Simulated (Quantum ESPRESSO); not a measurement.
## KFeF3: which magnetic order is lowest

Aim: find out which collinear order of KFeF3 costs least.

Method: PBEsol with U = 4.5 eV on Fe d (ortho-atomic projectors); plane waves with GBRV 1.5 PBEsol potentials, no spin-orbit coupling, in Quantum ESPRESSO 7.5.

## Step 1: Starting point

It takes space group Pm-3m (No. 221, cubic). Conventional cell: a = 4.120 Å, b = 4.120 Å, c = 4.120 Å, α = 90.00°, β = 90.00°, γ = 90.00°. Nearest to K lie 12 F at 2.91 Å. Fe has 6 F at 2.06 Å nearest. Nearest to F lie 2 Fe at 2.06 Å and 4 K at 2.91 Å. Farther neighbours and most contacts between anions are not listed.

The cell comes from the Crystallography Open Database.

## Step 2: Run 1 (ferro +)

The signs are those of the starting moments on the seeded atoms, the atoms that are given a moment.

The input, pw.in:

```
&CONTROL
  calculation = 'scf'
  prefix = 'pwscf'
  outdir = './tmp'
  pseudo_dir = './pseudo'
  disk_io = 'nowf'
/
&SYSTEM
  ibrav = 0
  celldm(1) = 8
  nat = 5
  ntyp = 3
  ecutwfc = 40
  ecutrho = 280
  nbnd = 34
  occupations = 'smearing'
  smearing = 'fd'
  degauss = 0.00367493
  nspin = 2
  starting_magnetization(1) = 0
  starting_magnetization(2) = 0.25
  starting_magnetization(3) = 0
/
&ELECTRONS
  conv_thr = 1d-08
  electron_maxstep = 150
  mixing_beta = 0.3
/
ATOMIC_SPECIES
K      39.0983 k_pbesol_v1.4.uspp.F.UPF
Fe     55.8450 fe_pbesol_v1.5.uspp.F.UPF
F      18.9984 f_pbesol_v1.4.uspp.F.UPF
CELL_PARAMETERS alat
   0.9731617110292    0.0000000000000    0.0000000000000
   0.0000000000000    0.9731617110292    0.0000000000000
   0.0000000000000    0.0000000000000    0.9731617110292
ATOMIC_POSITIONS crystal
K       0.5000000000    0.5000000000    0.5000000000
Fe      0.0000000000    0.0000000000    0.0000000000
F       0.5000000000    0.0000000000    0.0000000000
F       0.0000000000    0.5000000000    0.0000000000
F       0.0000000000    0.0000000000    0.5000000000
K_POINTS automatic
6 6 6 0 0 0
HUBBARD {ortho-atomic}
U Fe-3d 4.5000
```

Started as:

```
OMP_NUM_THREADS=1 mpirun -n 4 pw.x -nk 4 -in pw.in > pw.out
```

The program printed:

```text
Program PWSCF v.7.5 starts

     Message from routine setup:
     using ibrav=0 with symmetry is DISCOURAGED, use correct ibrav instead

     K-points division:     npool     =       4
     Subspace diagonalization in iterative solution of the eigenvalue problem:

     G-vector sticks info
     --------------------
     sticks:   dense  smooth     PW     G-vecs:    dense   smooth      PW
     Sum        1353     777    241                37385    16135    2777

     Using Slab Decomposition

     bravais-lattice index     =            0
     lattice parameter (alat)  =       8.0000  a.u.
     unit-cell volume          =     471.8729 (a.u.)^3
     number of atoms/cell      =            5
     number of atomic types    =            3
     number of electrons       =        46.00
     number of Kohn-Sham states=           34
     kinetic-energy cutoff     =      40.0000  Ry
     charge density cutoff     =     280.0000  Ry
     scf convergence threshold =      1.0E-08
     mixing beta               =       0.3000
     number of iterations used =            8  plain     mixing
     Exchange-correlation= SLA  PW   PSX  PSC
                           (   1   4  10   8   0   0   0)
     Hubbard projectors: ortho-atomic
     Hubbard parameters of DFT+U (Dudarev formulation) in eV:
     U(Fe-3d) =  4.5000

     Internal variables: lda_plus_u =T, lda_plus_u_kind = 0

     Internal variables: orbital_resolved =F, hub_pot_fix =F, apply_U = F

     celldm(1)=   8.000000  celldm(2)=   0.000000  celldm(3)=   0.000000
     celldm(4)=   0.000000  celldm(5)=   0.000000  celldm(6)=   0.000000

     crystal axes: (cart. coord. in units of alat)
               a(1) = (   0.973162   0.000000   0.000000 )
               a(2) = (   0.000000   0.973162   0.000000 )
               a(3) = (   0.000000   0.000000   0.973162 )

     reciprocal axes: (cart. coord. in units 2 pi/alat)
               b(1) = (  1.027578  0.000000  0.000000 )
               b(2) = (  0.000000  1.027578  0.000000 )
               b(3) = (  0.000000  0.000000  1.027578 )

     PseudoPot. # 1 for K  read from file:
     k_pbesol_v1.4.uspp.F.UPF
     Pseudo is Ultrasoft + core correction, Zval =  9.0
     Generated by new atomic code, or converted to UPF format
     Using radial grid of  841 points,  6 beta functions with:
                l(1) =   0
                l(2) =   0
                l(3) =   1
                l(4) =   1
                l(5) =   2
                l(6) =   2
     Q(r) pseudized with  6 coefficients,  rinner =    1.500   1.500   1.500
                                                       1.500   1.500

     PseudoPot. # 2 for Fe read from file:
     fe_pbesol_v1.5.uspp.F.UPF
     Pseudo is Ultrasoft + core correction, Zval = 16.0
     Generated by new atomic code, or converted to UPF format
     Using radial grid of  861 points,  6 beta functions with:
                l(1) =   0
                l(2) =   0
                l(3) =   1
                l(4) =   1
                l(5) =   2
                l(6) =   2
     Q(r) pseudized with  8 coefficients,  rinner =    1.000   1.000   1.000
                                                       1.000   1.000

     PseudoPot. # 3 for F  read from file:
     f_pbesol_v1.4.uspp.F.UPF
     Pseudo is Ultrasoft, Zval =  7.0
     Generated by new atomic code, or converted to UPF format
     Using radial grid of  799 points,  4 beta functions with:
                l(1) =   0
                l(2) =   0
                l(3) =   1
                l(4) =   1
     Q(r) pseudized with  8 coefficients,  rinner =    0.950   0.950   0.950

     atomic species   valence    mass     pseudopotential
     K                 9.00    39.09830     K ( 1.00)
     Fe               16.00    55.84500     Fe( 1.00)
     F                 7.00    18.99840     F ( 1.00)

     Starting magnetic structure
     atomic species   magnetization
     K               0.000
     Fe              0.250
     F               0.000

     48 Sym. Ops., with inversion, found

   Cartesian axes

     site n.     atom                  positions (alat units)
         1        K      tau(   1) = (   0.4865809   0.4865809   0.4865809  )
         2        Fe     tau(   2) = (   0.0000000   0.0000000   0.0000000  )
         3        F      tau(   3) = (   0.4865809   0.0000000   0.0000000  )
         4        F      tau(   4) = (   0.0000000   0.4865809   0.0000000  )
         5        F      tau(   5) = (   0.0000000   0.0000000   0.4865809  )

     number of k points=    20  Fermi-Dirac smearing, width (Ry)=  0.0037
                       cart. coord. in units 2pi/alat
        k(    1) = (   0.0000000   0.0000000   0.0000000), wk =   0.0046296
        k(    2) = (   0.0000000   0.0000000   0.1712631), wk =   0.0277778
        k(    3) = (   0.0000000   0.0000000   0.3425261), wk =   0.0277778
        k(    4) = (   0.0000000   0.0000000  -0.5137892), wk =   0.0138889
        k(    5) = (   0.0000000   0.1712631   0.1712631), wk =   0.0555556
        [... 15 further k-points ...]

     Dense  grid:    37385 G-vectors     FFT dimensions: (  45,  45,  45)

     Smooth grid:    16135 G-vectors     FFT dimensions: (  32,  32,  32)

     Check: negative core charge=   -0.000021
     Generating pointlists ...
     new r_m :   0.2839 (alat units)  2.2708 (a.u.) for type    1
     new r_m :   0.2007 (alat units)  1.6057 (a.u.) for type    2
     new r_m :   0.2007 (alat units)  1.6057 (a.u.) for type    3

     Initial potential from superposition of free atoms

     starting charge      44.4963, renormalised to      46.0000

     STARTING HUBBARD OCCUPATIONS:

     =================== HUBBARD OCCUPATIONS ===================
     ------------------------ ATOM    2 ------------------------
     Tr[ns(  2)] (up, down, total) =   5.00000  0.00000  5.00000
     Atomic magnetic moment for atom   2 =   5.00000
     [... lines left out ...]
     Number of occupied Hubbard levels =    5.0000

     Atomic wfc used for Hubbard projectors are orthogonalized

     Starting wfcs are   33 randomized atomic wfcs +    1 random wfcs

     Self-consistent Calculation

     iteration #  1     ecut=    40.00 Ry     beta= 0.30
     Davidson diagonalization with overlap
     ethr =  1.00E-02,  avg # of iterations =  6.2

     =================== HUBBARD OCCUPATIONS ===================
     ------------------------ ATOM    2 ------------------------
     Tr[ns(  2)] (up, down, total) =   4.95906  0.97759  5.93666
     Atomic magnetic moment for atom   2 =   3.98147
     [... lines left out ...]
     Number of occupied Hubbard levels =    5.9367

     Threshold (ethr) on eigenvalues was too large:
     Diagonalizing with lowered threshold

     Davidson diagonalization with overlap
     ethr =  3.77E-04,  avg # of iterations =  2.3

     total energy              =    -452.84336238 Ry
     estimated scf accuracy    <       0.18221361 Ry

     total magnetization       =     4.22 Bohr mag/cell
     absolute magnetization    =     4.22 Bohr mag/cell

     iteration #  2     ecut=    40.00 Ry     beta= 0.30
     Davidson diagonalization with overlap
     ethr =  3.96E-04,  avg # of iterations =  2.2

     total energy              =    -452.87100993 Ry
     estimated scf accuracy    <       0.05449038 Ry

     total magnetization       =     4.00 Bohr mag/cell
     absolute magnetization    =     4.00 Bohr mag/cell

     iteration #  3     ecut=    40.00 Ry     beta= 0.30
     Davidson diagonalization with overlap
     ethr =  1.18E-04,  avg # of iterations =  5.0

     total energy              =    -452.87200243 Ry
     estimated scf accuracy    <       0.01787051 Ry

     total magnetization       =     4.00 Bohr mag/cell
     absolute magnetization    =     4.01 Bohr mag/cell

     [... further iterations left out ...]

     iteration #  8     ecut=    40.00 Ry     beta= 0.30
     Davidson diagonalization with overlap
     ethr =  1.09E-08,  avg # of iterations =  2.5

     total energy              =    -452.87479874 Ry
     estimated scf accuracy    <       0.00000089 Ry

     total magnetization       =     4.00 Bohr mag/cell
     absolute magnetization    =     4.03 Bohr mag/cell

     iteration #  9     ecut=    40.00 Ry     beta= 0.30
     Davidson diagonalization with overlap
     ethr =  1.93E-09,  avg # of iterations =  2.8

     total energy              =    -452.87479934 Ry
     estimated scf accuracy    <       0.00000025 Ry

     total magnetization       =     4.00 Bohr mag/cell
     absolute magnetization    =     4.03 Bohr mag/cell

     iteration # 10     ecut=    40.00 Ry     beta= 0.30
     Davidson diagonalization with overlap
     ethr =  5.49E-10,  avg # of iterations =  2.4

     total energy              =    -452.87479943 Ry
     estimated scf accuracy    <       0.00000017 Ry

     total magnetization       =     4.00 Bohr mag/cell
     absolute magnetization    =     4.03 Bohr mag/cell

     iteration # 11     ecut=    40.00 Ry     beta= 0.30
     Davidson diagonalization with overlap
     ethr =  3.61E-10,  avg # of iterations =  2.5

     Magnetic moment per site  (integrated on atomic sphere of radius R)
     atom   1 (R=0.284)  charge=  7.6781  magn= -0.0024
     atom   2 (R=0.201)  charge= 13.3236  magn=  3.4941
     atom   3 (R=0.201)  charge=  6.6124  magn=  0.0699
     atom   4 (R=0.201)  charge=  6.6124  magn=  0.0699
     atom   5 (R=0.201)  charge=  6.6124  magn=  0.0699

     End of self-consistent calculation

     =================== HUBBARD OCCUPATIONS ===================
     ------------------------ ATOM    2 ------------------------
     Tr[ns(  2)] (up, down, total) =   4.96817  1.17667  6.14484
     Atomic magnetic moment for atom   2 =   3.79150
     [... lines left out ...]
     Number of occupied Hubbard levels =    6.1448

     [... lines left out ...]
     the Fermi energy is     8.6033 ev

!    total energy              =    -452.87479959 Ry
     estimated scf accuracy    <          7.7E-09 Ry
     smearing contrib. (-TS)   =      -0.00253056 Ry
     internal energy E=F+TS    =    -452.87226904 Ry

     The total energy is F=E-TS. E is the sum of the following terms:
     one-electron contribution =    -286.99430720 Ry
     hartree contribution      =     164.30132379 Ry
     xc contribution           =     -65.69936737 Ry
     ewald contribution        =    -264.61821481 Ry
     Hubbard energy            =       0.13829655 Ry

     total magnetization       =     4.00 Bohr mag/cell
     absolute magnetization    =     4.03 Bohr mag/cell

     convergence has been achieved in  11 iterations

=------------------------------------------------------------------------------=
   JOB DONE.
=------------------------------------------------------------------------------=
```

Elapsed: 13 s, on 4 MPI ranks of Intel Xeon Platinum 8488C (Sapphire Rapids), shared host; peak memory 0.48 GiB; 50 s of CPU time.

Spin moment in the atom's sphere by atom:

| atom | spin moment in the atom's sphere (μB) |
| --- | --- |
| K1 | 0.00 |
| Fe2 | 3.49 |
| F3 | 0.07 |
| F4 | 0.07 |
| F5 | 0.07 |

This step gave:

| Quantity | Value |
| --- | --- |
| smearing term TS | 0.03443 eV |
| magnetization | 4 μB |
| absolute magnetization | 4.033 μB |
| final state | ferromagnetic |

(Part 1 of 2 ends here.)

[Logs and program files are shortened in this print: banners, set-up blocks, solver, clock and traceback lines can be left out without a mark of their own.]

[Logs are printed without paths, hosts, clocks, repeated set-up lines and the standing remarks that a program may print on its own settings, such as how far it seeks lower states.]

[Hosts, paths, dates, database ids (printed as entryN), source tags and the programs' standing remarks are cut or masked in the printed files.]

[Where a cell is said to come from a database of computed structures, the database is the Materials Project.]
